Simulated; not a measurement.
## V_Mg (0) in a 72-atom cell of MgF2 (P4_2/mnm)

One charge state (0) of a vacancy in MgF2 (P4_2/mnm), run in a cell of 72 host atoms with 1 Mg taken out.

Program: an electronic-structure code. Level of theory: plane-wave PAW DFT, PBEsol; relaxation and single points of a defect supercell. Results are calculated unless marked as measured.

## 1. The starting structure

The cell holds 71 atoms: 23 Mg and 48 F. Cell: a = 9.000 Å, b = 9.000 Å, c = 8.915 Å, α = 90.0°, β = 90.0°, γ = 90.0°. It derives from MgF2 (space group P4_2/mnm). Nearest the centre at fractional (0.500, 0.500, 0.667): F15 at 1.93 Å, F70 at 1.93 Å, F48 at 1.94 Å, F28 at 1.94 Å, F54 at 1.94 Å, F34 at 1.94 Å, Mg62 at 2.97 Å, Mg56 at 2.97 Å.

Coordinates:

```xyz
71
Lattice="9.0004 0.0000 0.0000 0.0000 9.0004 0.0000 0.0000 0.0000 8.9152" Properties=species:S:1:pos:R:3 pbc="T T T"
Mg    2.2501    2.2501    1.4859
Mg    0.0000    0.0000    0.0000
F     3.1345    3.1345    0.0000
F     3.6157    0.8845    1.4859
F     1.3656    1.3656    0.0000
F     0.8845    3.6157    1.4859
Mg    2.2501    2.2501    4.4576
Mg    0.0000    0.0000    2.9717
F     3.1345    3.1345    2.9717
F     3.6157    0.8845    4.4576
F     1.3656    1.3656    2.9717
F     0.8845    3.6157    4.4576
Mg    2.2501    2.2501    7.4293
Mg    0.0000    0.0000    5.9435
F     3.1345    3.1345    5.9435
F     3.6157    0.8845    7.4293
F     1.3656    1.3656    5.9435
F     0.8845    3.6157    7.4293
Mg    2.2501    6.7503    1.4859
Mg    0.0000    4.5002    0.0000
F     3.1345    7.6347    0.0000
F     3.6157    5.3846    1.4859
F     1.3656    5.8658    0.0000
F     0.8845    8.1159    1.4859
Mg    2.2501    6.7503    4.4576
Mg    0.0000    4.5002    2.9717
F     3.1345    7.6347    2.9717
F     3.6157    5.3846    4.4576
F     1.3656    5.8658    2.9717
F     0.8845    8.1159    4.4576
Mg    2.2501    6.7503    7.4293
Mg    0.0000    4.5002    5.9435
F     3.1345    7.6347    5.9435
F     3.6157    5.3846    7.4293
F     1.3656    5.8658    5.9435
F     0.8845    8.1159    7.4293
Mg    6.7503    2.2501    1.4859
Mg    4.5002    0.0000    0.0000
F     7.6347    3.1345    0.0000
F     8.1159    0.8845    1.4859
F     5.8658    1.3656    0.0000
F     5.3846    3.6157    1.4859
Mg    6.7503    2.2501    4.4576
Mg    4.5002    0.0000    2.9717
F     7.6347    3.1345    2.9717
F     8.1159    0.8845    4.4576
F     5.8658    1.3656    2.9717
F     5.3846    3.6157    4.4576
Mg    6.7503    2.2501    7.4293
Mg    4.5002    0.0000    5.9435
F     7.6347    3.1345    5.9435
F     8.1159    0.8845    7.4293
F     5.8658    1.3656    5.9435
F     5.3846    3.6157    7.4293
Mg    6.7503    6.7503    1.4859
Mg    4.5002    4.5002    0.0000
F     7.6347    7.6347    0.0000
F     8.1159    5.3846    1.4859
F     5.8658    5.8658    0.0000
F     5.3846    8.1159    1.4859
Mg    6.7503    6.7503    4.4576
Mg    4.5002    4.5002    2.9717
F     7.6347    7.6347    2.9717
F     8.1159    5.3846    4.4576
F     5.8658    5.8658    2.9717
F     5.3846    8.1159    4.4576
Mg    6.7503    6.7503    7.4293
F     7.6347    7.6347    5.9435
F     8.1159    5.3846    7.4293
F     5.8658    5.8658    5.9435
F     5.3846    8.1159    7.4293
```

Known beforehand: the electronic dielectric constant, (2.03, 2.03, 2.06), and the static one, (5.73, 5.73, 4.84), from a response run on this crystal (DFPT, PBEsol) at that run's own cell.

The relaxed host is scaled by −3.0 % along all axes; the dielectric constants are those of the unstrained host.

The cell's shortest repeat is 8.9 Å.

The run is spin-polarised, with the moment locked to 2 μB.

## 2. Geometry, PBEsol

Each atom starts 0.05 Å or so off its site in a random direction: a symmetric start keeps its symmetry, and would miss off-centre moves and Jahn–Teller distortions. Forces are taken at one point at (¼, ¼, ¼). The moment is locked at 2 μB to get this spin state; other moments, where tried, are runs of their own.

The input, q0_M2.relax/input.yaml:

```yaml
crystal:
  lattice:
    - [4.50018756, 0.0, 0.0]
    - [0.0, 4.50018756, 0.0]
    - [0.0, 0.0, 2.97173195]
  atoms:
    - { symbol: Mg, position: [0.5, 0.5, 0.5] }
    - { symbol: Mg, position: [0.0, 0.0, 0.0] }
    - { symbol: F, position: [0.69653738, 0.69653738, 0.0] }
    - { symbol: F, position: [0.80346262, 0.19653738, 0.5] }
    - { symbol: F, position: [0.30346262, 0.30346262, 0.0] }
    - { symbol: F, position: [0.19653738, 0.80346262, 0.5] }
  supercell: [2, 2, 3]
  defects: [{ vacancy: 67 }]
basis:
  ecutwfc: 420
  xc_grid: 2
hamiltonian:
  xc: pbesol
  pseudopotentials: { kind: paw, paw: { folder: soft_1 }, xc_functional: pbe }
kpoints:
  mp_grid: { grid: [1, 1, 1], shift: [0.25, 0.25, 0.25] }
magnetization:
  spin_polarized: true
  initial_magnetization: 2
  spin_locking: { lock_magnetization: hard }
scf:
  occupations: { method: fixed }
  max_iter: 80
output:
  forces: true
  charged_corrections: { epsilon: [2.03, 2.03, 2.06], static_epsilon: [5.73, 5.73, 4.84] }
relax:
  f_tol: 0.02
  max_steps: 80
  random_displacement: { amplitude: 0.05, seed: 6472 }
checkpoint:
  write: "../q0_M2.relax.run"
  compress: false
  write_wavefunctions: true
  write_every: 100000
```

On the command line:

```bash
> dft run input.yaml --threads 4 --pin off --max-ram 15073MiB --backend cpu --events-out ev --progress --plain --runs-dir out
```

Numbers of over 12 decimals in the logs are rounded to 6 here.

Log:

```text
[... repeated set-up lines and file paths are left out, and long positions are rounded to six places ...]
Engine: dft, aarch64-unknown-linux-gnu
Pseudopotentials: kind: paw
Pseudopotential: Mg, paw, valence charge 10, recommended cutoff 420 eV (normal), soft_1/Mg.paw
Pseudopotential: F, paw, valence charge 7, recommended cutoff 420 eV (normal), soft_1/F.paw
Functional definition: PBEsol
  exchange = pbesol_x
  correlation = pbesol_c
Crystal: 71 atoms, lattice volume = 722.191 Å³
Basis set: ecut = 420 eV, 14081 PW (Γ), exchange–correlation on 128×128×120 points (8 copies of the dense FFT grid, shifted against one another)
Bands: 355, of which v1, the nominal top of the filled ones, is band 283 counted from 1 (282 counted from 0)
Symmetry: 1 space group operations
k-points: 1
Non-local potential: Mg, projectors of the file, l = 0: 3, l = 1: 2, l = 2: 1
Non-local potential: F, projectors of the file, l = 0: 2, l = 1: 2, l = 2: 1
PAW form: soft (Blöchl's): semilocal exchange-correlation on the pseudo side does not see the compensation charge
PAW frozen core: Mg, regenerated for the run's functional, and the local potential with it (the file was generated under x = pbe(κ = 0.804, μ = 0.219515), c = pbe(β = 0.066725))
PAW frozen core: F, regenerated for the run's functional, and the local potential with it (the file was generated under x = pbe(κ = 0.804, μ = 0.219515), c = pbe(β = 0.066725))
PAW one-centre angular grid: Mg, 110 points (default); XC on 64 Gauss nodes
PAW one-centre angular grid: F, 110 points (default); XC on 64 Gauss nodes
Initial density: superposition of atomic densities (chi_scale 0.1, normalization cell, long waves kept (reshape's long-wave potential 0.69 eV rms))
Starting moments: Σ|m| = 2 μB on 71 of 71 sites
Initial wavefunctions: pseudopotential atomic-orbital guess
Functional: x = pbesol(κ = 0.804, μ = 0.123457), c = pbesol(β = 0.046)
SCF iter   1: F=—  HF=-82529.623945 eV  |F-HF|=—  |Δ(HF+E_count)|=         —  Δρ=6.87e-2 (↑5.52e-2 ↓6.87e-2)  dr2=7.88e1  dr2_m=1.74e0  M=2.000 μB ∫|m|=2.131 μB  β_m=0.30  ethr=3.10e-3  ⟨swp⟩=5.0  Hψ=2108  notcnv=0  defer=136
preconditioner: auto → Resta (q_TF=auto, 2.620 Å⁻¹)  ε∞=3.0  [insulator: Δε(μ)=0.147 eV  Ē_g=19.122 eV  n_scr=234 (ndim 8)  ℏωp=27.0 eV  f_vac=0.006  ε∞_Penn≈3.0]
spin=Collinear: Resta preconditioning applied to the charge; magnetization (m = ρ↑ − ρ↓) channel mixes plain (no charge-response kernel on spin).
SCF iter   2: F=—  HF=-82512.798264 eV  |F-HF|=—  |Δ(HF+E_count)|=    1.68e1  Δρ=4.68e-2 (↑3.39e-2 ↓4.68e-2)  dr2=3.74e1  dr2_m=1.39e0  M=2.000 μB ∫|m|=2.132 μB  β_m=0.45  ethr=3.10e-3  ⟨swp⟩=2.0  Hψ=1284  notcnv=0  defer=138
SCF iter   3: F=—  HF=-82507.701092 eV  |F-HF|=—  |Δ(HF+E_count)|=    5.10e0  Δρ=5.18e-2 (↑2.01e-2 ↓5.18e-2)  dr2=2.85e1  dr2_m=2.92e0  M=2.000 μB ∫|m|=2.184 μB  β_m=0.44  ethr=3.10e-3  ⟨swp⟩=2.5  Hψ=1286  notcnv=0  defer=138
SCF iter   4: F=—  HF=-82503.773767 eV  |F-HF|=—  |Δ(HF+E_count)|=    3.93e0  Δρ=4.93e-2 (↑7.76e-3 ↓4.93e-2)  dr2=2.47e1  dr2_m=3.67e0  M=2.000 μB ∫|m|=2.194 μB  β_m=0.46  ethr=3.10e-3  ⟨swp⟩=2.0  Hψ=1103  notcnv=0  defer=138
SCF iter   5: F=—  HF=-82504.025754 eV  |F-HF|=—  |Δ(HF+E_count)|=   2.52e-1  Δρ=3.91e-2 (↑8.31e-3 ↓3.91e-2)  dr2=1.60e1  dr2_m=2.12e0  M=2.000 μB ∫|m|=2.187 μB  β_m=0.41  ethr=3.10e-3  ⟨swp⟩=2.0  Hψ=1146  notcnv=0  defer=138
SCF iter   6: F=—  HF=-82503.636689 eV  |F-HF|=—  |Δ(HF+E_count)|=   3.89e-1  Δρ=3.73e-2 (↑7.74e-3 ↓3.73e-2)  dr2=1.31e1  dr2_m=1.68e0  M=2.000 μB ∫|m|=2.187 μB  β_m=0.31  ethr=2.83e-3  ⟨swp⟩=2.5  Hψ=918  notcnv=0  defer=139
SCF iter   7: F=—  HF=-82503.109232 eV  |F-HF|=—  |Δ(HF+E_count)|=   5.27e-1  Δρ=3.73e-2 (↑3.85e-3 ↓3.73e-2)  dr2=1.32e1  dr2_m=2.18e0  M=2.000 μB ∫|m|=2.210 μB  β_m=0.26  ethr=2.31e-3  ⟨swp⟩=2.0  Hψ=763  notcnv=0  defer=139
SCF iter   8: F=—  HF=-82502.747364 eV  |F-HF|=—  |Δ(HF+E_count)|=   3.62e-1  Δρ=2.72e-2 (↑3.56e-3 ↓2.72e-2)  dr2=5.83e0  dr2_m=1.18e0  M=2.000 μB ∫|m|=2.175 μB  β_m=0.47  ethr=2.31e-3  ⟨swp⟩=1.5  Hψ=578  notcnv=0  defer=134
SCF iter   9: F=—  HF=-82502.517287 eV  |F-HF|=—  |Δ(HF+E_count)|=   2.30e-1  Δρ=2.61e-2 (↑2.08e-3 ↓2.61e-2)  dr2=6.64e0  dr2_m=1.11e0  M=2.000 μB ∫|m|=2.174 μB  β_m=0.48  ethr=1.03e-3  ⟨swp⟩=2.0  Hψ=679  notcnv=0  defer=140
SCF iter  10: F=—  HF=-82502.264725 eV  |F-HF|=—  |Δ(HF+E_count)|=   2.53e-1  Δρ=2.67e-2 (↑1.54e-3 ↓2.67e-2)  dr2=5.17e0  dr2_m=1.15e0  M=2.000 μB ∫|m|=2.160 μB  β_m=0.37  ethr=1.03e-3  ⟨swp⟩=2.5  Hψ=672  notcnv=0  defer=139
SCF iter  11: F=—  HF=-82502.113462 eV  |F-HF|=—  |Δ(HF+E_count)|=   1.51e-1  Δρ=1.42e-2 (↑1.40e-3 ↓1.42e-2)  dr2=1.89e0  dr2_m=3.43e-1  M=2.000 μB ∫|m|=2.124 μB  β_m=0.38  ethr=9.14e-4  ⟨swp⟩=1.5  Hψ=578  notcnv=0  defer=136
SCF iter  12: F=—  HF=-82502.294693 eV  |F-HF|=—  |Δ(HF+E_count)|=   1.81e-1  Δρ=3.37e-2 (↑1.15e-3 ↓3.37e-2)  dr2=1.04e1  dr2_m=1.80e0  M=2.000 μB ∫|m|=2.183 μB  β_m=0.32  ethr=3.33e-4  ⟨swp⟩=2.0  Hψ=673  notcnv=0  defer=140  recentre
SCF iter  13: F=—  HF=-82502.113117 eV  |F-HF|=—  |Δ(HF+E_count)|=   1.82e-1  Δρ=1.06e-2 (↑8.22e-4 ↓1.06e-2)  dr2=1.08e0  dr2_m=1.92e-1  M=2.000 μB ∫|m|=2.120 μB  β_m=0.23  ethr=3.33e-4  ⟨swp⟩=2.5  Hψ=672  notcnv=0  defer=136
SCF iter  14: F=—  HF=-82502.101735 eV  |F-HF|=—  |Δ(HF+E_count)|=   1.14e-2  Δρ=1.44e-2 (↑6.96e-4 ↓1.44e-2)  dr2=1.61e0  dr2_m=3.31e-1  M=2.000 μB ∫|m|=2.130 μB  β_m=0.62  ethr=1.90e-4  ⟨swp⟩=2.5  Hψ=584  notcnv=0  defer=137
SCF iter  15: F=—  HF=-82502.085782 eV  |F-HF|=—  |Δ(HF+E_count)|=   1.60e-2  Δρ=1.22e-2 (↑4.17e-4 ↓1.22e-2)  dr2=7.74e-1  dr2_m=2.45e-1  M=2.000 μB ∫|m|=2.112 μB  β_m=0.21  ethr=1.90e-4  ⟨swp⟩=1.5  Hψ=578  notcnv=0  defer=135
SCF iter  16: F=—  HF=-82502.086975 eV  |F-HF|=—  |Δ(HF+E_count)|=   1.19e-3  Δρ=8.88e-3 (↑3.91e-4 ↓8.88e-3)  dr2=6.19e-1  dr2_m=1.30e-1  M=2.000 μB ∫|m|=2.119 μB  β_m=0.42  ethr=1.37e-4  ⟨swp⟩=1.5  Hψ=578  notcnv=0  defer=134
SCF iter  17: F=—  HF=-82502.093683 eV  |F-HF|=—  |Δ(HF+E_count)|=   6.71e-3  Δρ=8.37e-3 (↑3.76e-4 ↓8.37e-3)  dr2=5.63e-1  dr2_m=1.10e-1  M=2.000 μB ∫|m|=2.112 μB  β_m=0.31  ethr=1.09e-4  ⟨swp⟩=2.0  Hψ=670  notcnv=0  defer=134
SCF iter  18: F=—  HF=-82502.084954 eV  |F-HF|=—  |Δ(HF+E_count)|=   8.73e-3  Δρ=9.80e-3 (↑2.75e-4 ↓9.80e-3)  dr2=8.32e-1  dr2_m=1.55e-1  M=2.000 μB ∫|m|=2.117 μB  β_m=0.21  ethr=9.94e-5  ⟨swp⟩=1.5  Hψ=578  notcnv=0  defer=134
SCF iter  19: F=—  HF=-82502.078936 eV  |F-HF|=—  |Δ(HF+E_count)|=   6.02e-3  Δρ=3.58e-3 (↑1.84e-4 ↓3.58e-3)  dr2=8.22e-2  dr2_m=2.06e-2  M=2.000 μB ∫|m|=2.107 μB  β_m=0.16  ethr=9.94e-5  ⟨swp⟩=1.5  Hψ=578  notcnv=0  defer=134
[...]
SCF iter   5: F=—  HF=-82503.334446 eV  |F-HF|=—  |Δ(HF+E_count)|=   4.47e-5  Δρ=7.48e-4 (↑1.31e-4 ↓7.48e-4)  dr2=4.84e-3  dr2_m=8.64e-4  M=2.000 μB ∫|m|=2.115 μB  β_m=0.06  ethr=2.68e-7  ⟨swp⟩=2.0  Hψ=727  notcnv=0  defer=134  recentre
SCF iter   6: F=—  HF=-82503.334341 eV  |F-HF|=—  |Δ(HF+E_count)|=   1.06e-4  Δρ=2.22e-4 (↑1.21e-4 ↓2.22e-4)  dr2=2.52e-4  dr2_m=7.20e-5  M=2.000 μB ∫|m|=2.115 μB  β_m=0.10  ethr=2.68e-7  ⟨swp⟩=1.0  Hψ=576  notcnv=0  defer=134
SCF iter   7: F=—  HF=-82503.334359 eV  |F-HF|=—  |Δ(HF+E_count)|=   1.80e-5  Δρ=1.73e-4 (↑4.25e-5 ↓1.73e-4)  dr2=2.61e-4  dr2_m=4.15e-5  M=2.000 μB ∫|m|=2.115 μB  β_m=0.15  ethr=4.45e-8  ⟨swp⟩=2.0  Hψ=1071  notcnv=0  defer=134
SCF iter   8: F=—  HF=-82503.334376 eV  |F-HF|=—  |Δ(HF+E_count)|=   1.69e-5  Δρ=2.11e-4 (↑2.53e-5 ↓2.11e-4)  dr2=3.59e-4  dr2_m=6.96e-5  M=2.000 μB ∫|m|=2.115 μB  β_m=0.14  ethr=4.45e-8  ⟨swp⟩=2.0  Hψ=870  notcnv=0  defer=134
SCF iter   9: F=—  HF=-82503.334339 eV  |F-HF|=—  |Δ(HF+E_count)|=   3.67e-5  Δρ=1.33e-4 (↑1.93e-5 ↓1.33e-4)  dr2=1.44e-4  dr2_m=2.85e-5  M=2.000 μB ∫|m|=2.115 μB  β_m=0.20  ethr=4.45e-8  ⟨swp⟩=1.0  Hψ=576  notcnv=0  defer=134
SCF iter  10: F=—  HF=-82503.334343 eV  |F-HF|=—  |Δ(HF+E_count)|=   4.22e-6  Δρ=4.75e-5 (↑1.15e-5 ↓4.75e-5)  dr2=1.69e-5  dr2_m=3.90e-6  M=2.000 μB ∫|m|=2.115 μB  β_m=0.32  ethr=2.55e-8  ⟨swp⟩=1.0  Hψ=576  notcnv=0  defer=134
SCF iter  11: F=—  HF=-82503.335521 eV  |F-HF|=—  |Δ(HF+E_count)|=   1.18e-3  Δρ=4.62e-5 (↑5.13e-6 ↓4.62e-5)  dr2=1.89e-5  dr2_m=3.44e-6  M=2.000 μB ∫|m|=2.115 μB  β_m=0.24  ethr=2.99e-9  ⟨swp⟩=1.0  Hψ=576  notcnv=0  defer=134
SCF iter  12: F=—  HF=-82503.335521 eV  |F-HF|=—  |Δ(HF+E_count)|=   5.21e-7  Δρ=7.14e-5 (↑5.21e-6 ↓7.14e-5)  dr2=4.76e-5  dr2_m=7.98e-6  M=2.000 μB ∫|m|=2.115 μB  β_m=0.16  ethr=2.99e-9  ⟨swp⟩=1.5  Hψ=577  notcnv=0  defer=134  recentre
SCF iter  13: F=—  HF=-82503.335520 eV  |F-HF|=—  |Δ(HF+E_count)|=   7.80e-7  Δρ=2.51e-5 (↑3.33e-6 ↓2.51e-5)  dr2=5.88e-6  dr2_m=1.01e-6  M=2.000 μB ∫|m|=2.115 μB  β_m=0.12  ethr=2.99e-9  ⟨swp⟩=1.0  Hψ=576  notcnv=0  defer=134
iter 14 did not close the SCF: its close was put off for a magnetic moment that had not settled (scf_convergence_deferred on its scf_iter line)
SCF iter  14: F=-82503.335520 eV  HF=-82503.335520 eV  |F-HF|=9.36e-9  |Δ(HF+E_count)|=   7.56e-8  Δρ=2.82e-6 (↑2.28e-6 ↓2.82e-6)  dr2=8.14e-8  dr2_m=9.55e-9  M=2.000 μB ∫|m|=2.115 μB  β_m=0.18  ethr=1.77e-11  ⟨swp⟩=2.5  Hψ=1869  notcnv=0
SCF iter  15: F=—  HF=-82503.335520 eV  |F-HF|=—  |Δ(HF+E_count)|=   1.06e-8  Δρ=3.99e-6 (↑1.58e-6 ↓3.99e-6)  dr2=1.27e-7  dr2_m=2.70e-8  M=2.000 μB ∫|m|=2.115 μB  β_m=0.20  ethr=1.44e-11  ⟨swp⟩=1.5  Hψ=582  notcnv=0  defer=134
iter 16 did not close the SCF: its close was put off for a magnetic moment that had not settled (scf_convergence_deferred on its scf_iter line)
SCF iter  16: F=-82503.335520 eV  HF=-82503.335520 eV  |F-HF|=4.63e-8  |Δ(HF+E_count)|=   4.69e-9  Δρ=2.78e-6 (↑1.16e-6 ↓2.78e-6)  dr2=7.82e-8  dr2_m=1.01e-8  M=2.000 μB ∫|m|=2.115 μB  β_m=0.18  ethr=1.44e-11  ⟨swp⟩=2.0  Hψ=1549  notcnv=0
SCF iter  17: F=-82503.335520 eV  HF=-82503.335520 eV  |F-HF|=1.92e-9  |Δ(HF+E_count)|=   3.11e-9  Δρ=1.15e-6 (↑6.93e-7 ↓1.15e-6)  dr2=1.50e-8  dr2_m=1.79e-9  M=2.000 μB ∫|m|=2.115 μB  ethr=1.38e-11  ⟨swp⟩=1.5  Hψ=1295  notcnv=0
SCF 5 converged in 17 iterations: F = -82503.335520 eV  dr2 = 1.50e-8
relax step   5: F+E_penalty+E_count = -82503.33552029 eV  Δ(F+E_penalty+E_count) = -7.515e-4 eV  max|allowed force component| = 1.108e-2 eV/Å  Δτ_max = 0.0055 Å  (17 SCF iters, accepted)
NSCF: frozen V_eff on 1 k-points
the band table was solved once a step of the walk had ended and its energy, with any forces and stress, was formed, with the checks that follow a solve (3002 applications of the Hamiltonian). They found nothing against the state; [...]
SCF converged after 17 iterations
Stability checked in part: among states of this total moment the steps that led to this state did not find it unstable. No probe was made; neither looks for a lower state of another moment (fixed_total_moment; see scf.lower_state_search)
Magnetization: 2.0000 μB (284.0000 up, 282.0000 down)
Absolute magnetization: 2.1165 μB (∫|ρ↑−ρ↓|, with the PAW one-centre terms)
Spin contamination: 0.0023 ħ² per cell (⟨S²⟩ above its minimum at these occupations)
Per-site moments (μB) at R_I (Å): [(-8.91068003928737e-5, 0.793467), (-2.1530468414220977e-5, 0.795976), (0.016533, 0.792416), [... 68 left out ...]
Free energy (F): -82503.335520 eV
Harris-Foulkes:  -82503.335520 eV  (|F-HF|=1.92e-9)
Internal energy: -82503.335520 eV  (E = F + TS)
E sigma→0 (E₀):  -82503.335520 eV
Fermi energy:    2.778721 (↑ 2.660499, ↓ 2.778721) eV
--- Per-component energies (eV) ---
  E_band       = -9189.591062
  E_kinetic    = 11218.577308
  E_local      = -63537.714662  (includes V_loc(G=0)·N_el)
  E_nonlocal   = 8702.441716
  E_hartree    = 22209.273460
  E_xc         = -4292.201924
  E_vxc        = -5544.849315  (∫ρ·V_xc dr)
  E_paw        = -16176.790074  (= ΣΔE_a)
  E_vpaw       = -4446.616789  (= ΣTr[D̂ρ^β])
  E_aug_tail   = 0.023385  (compensation charges beyond the density's cutoff)
  E_ewald      = -40630.335810
  E_core_change = 3.391081  (= ΣΔE_core)
  E_smearing   = -0.000000  (= −TS)
  E_closure    = 0.000000  (closes the sum)
  Σ components = -82503.335520   (vs F -82503.335520, Δ=0.00e0)
--- Forces (eV/Å), atoms counted from 1 ---
  atom   1  Mg    -0.00263495    -0.00248217    -0.00618326
  atom   2  Mg     0.00042625     0.00783079     0.00043290
  [... 12 atoms left out ...]
  atom  15  F      0.00381883    -0.00155963    -0.00424049
  [... 12 atoms left out ...]
  atom  28  F      0.00514544     0.00306513    -0.00131099
  [... 4 atoms left out ...]
  atom  33  F     -0.00039874    -0.00199283    -0.00316852
  atom  34  F      0.00012206    -0.00145586     0.00127537
  atom  35  F      0.00117289     0.00217435     0.00146269
  [... 12 atoms left out ...]
  atom  48  F     -0.00017653    -0.00081525    -0.00464261
  [... 5 atoms left out ...]
  atom  54  F     -0.00508727     0.00009528    -0.00139714
  [... 1 atom left out ...]
  atom  56  Mg     0.00205760    -0.00096060     0.00503277
  [... 5 atoms left out ...]
  atom  62  Mg    -0.00124964     0.00216716    -0.00749058
  [... 7 atoms left out ...]
  atom  70  F      0.00015215    -0.00116143     0.00355049
  [... 1 atom left out ...]
  max |Σ_I F_I| component: 4.99e-5 eV/Å
--- Band table (eV) ---
  k-point 0 ↑: bands = ["-67.3638", "-67.3622", "-67.3620", "-67.3604", [... 347 left out ...] "19.2314", "19.2443", "19.2932", "19.4101"]
  k-point 0 ↓: bands = ["-67.3638", "-67.3622", "-67.3621", "-67.3605", [... 347 left out ...] "19.2441", "19.2731", "19.2996", "19.4330"]
--- Relaxed structure (5 steps of the walk, 5 accepted, 0 SCFs on fresh bases) ---
  F+E_penalty+E_count = -82503.33552029 eV   max|allowed force component| = 1.108e-2 eV/Å
  atoms:
    - { symbol: Mg, position: [0.248898, 0.248584, 0.166300] }
    - { symbol: Mg, position: [0.000229, -0.000248, -0.001148] }
    [... 12 atoms left out ...]
    - { symbol: F, position: [0.358412, 0.358517, 0.666250] }
    [... 12 atoms left out ...]
    - { symbol: F, position: [0.398997, 0.601630, 0.494676] }
    [... 4 atoms left out ...]
    - { symbol: F, position: [0.345644, 0.854055, 0.666121] }
    - { symbol: F, position: [0.398823, 0.601291, 0.837470] }
    - { symbol: F, position: [0.146611, 0.654110, 0.665898] }
    [... 12 atoms left out ...]
    - { symbol: F, position: [0.601760, 0.398610, 0.494951] }
    [... 5 atoms left out ...]
    - { symbol: F, position: [0.601222, 0.397929, 0.837712] }
    [... 1 atom left out ...]
    - { symbol: Mg, position: [0.500188, 0.499954, -0.004608] }
    [... 5 atoms left out ...]
    - { symbol: Mg, position: [0.500197, 0.499724, 0.337022] }
    [... 7 atoms left out ...]
    - { symbol: F, position: [0.641866, 0.641477, 0.665956] }
    [... 1 atom left out ...]
```

Elapsed: 3.8 min, on 4 threads of Arm Neoverse V2, shared host; peak memory 2.9 GiB; 15 min of CPU time.

Step by step:

| step | energy less that of the first step (eV) | largest force component (eV/Å) |
| --- | --- | --- |
| 1 | 0.0000 | 1.6968 |
| 2 | -0.6054 | 1.2332 |
| 3 | -1.2540 | 0.0632 |
| 4 | -1.2566 | 0.0283 |
| 5 | -1.2574 | 0.0111 |

The atoms that moved most (Å, from the sites as typed, ahead of the random displacement, the mean shift of all atoms taken out):

| atom | dx | dy | dz | length |
| --- | --- | --- | --- | --- |
| F70 | -0.091 | -0.092 | -0.001 | 0.129 |
| F15 | 0.089 | 0.093 | 0.002 | 0.129 |
| Mg67 | -0.044 | -0.044 | -0.012 | 0.064 |
| Mg7 | 0.043 | 0.044 | 0.012 | 0.063 |
| Mg13 | 0.043 | 0.042 | -0.009 | 0.061 |
| F54 | 0.025 | -0.034 | 0.044 | 0.061 |
| Mg61 | -0.043 | -0.042 | 0.010 | 0.061 |
| F33 | -0.026 | 0.053 | 0.000 | 0.059 |

The largest force component ends at 0.0111 eV/Å, within the tolerance of 0.02 eV/Å. The energy fell by 1.26 eV, counted from the randomly displaced start.

The atoms nearest to the centre after the run:

| atom | distance (Å) |
| --- | --- |
| F15 | 1.802 |
| F70 | 1.803 |
| F34 | 1.995 |
| F54 | 2.000 |
| F28 | 2.004 |
| F48 | 2.004 |
| Mg56 | 2.931 |
| Mg62 | 2.939 |

[end of part 1 of 2]

[Logs are printed without paths, hosts, clocks, repeated set-up lines and the standing remarks that a program may print on its own settings, such as how far it seeks lower states.]

[Hosts, paths, dates, database ids (printed as entryN), source tags and the programs' standing remarks are cut or masked in the printed files.]

[A defect's name tells the site on which it was built; relaxed atoms can leave that site.]

[For some hosts the program warned that the k-mesh of the response run may be too coarse for force constants and the static dielectric constant; such warnings are not shown here.]
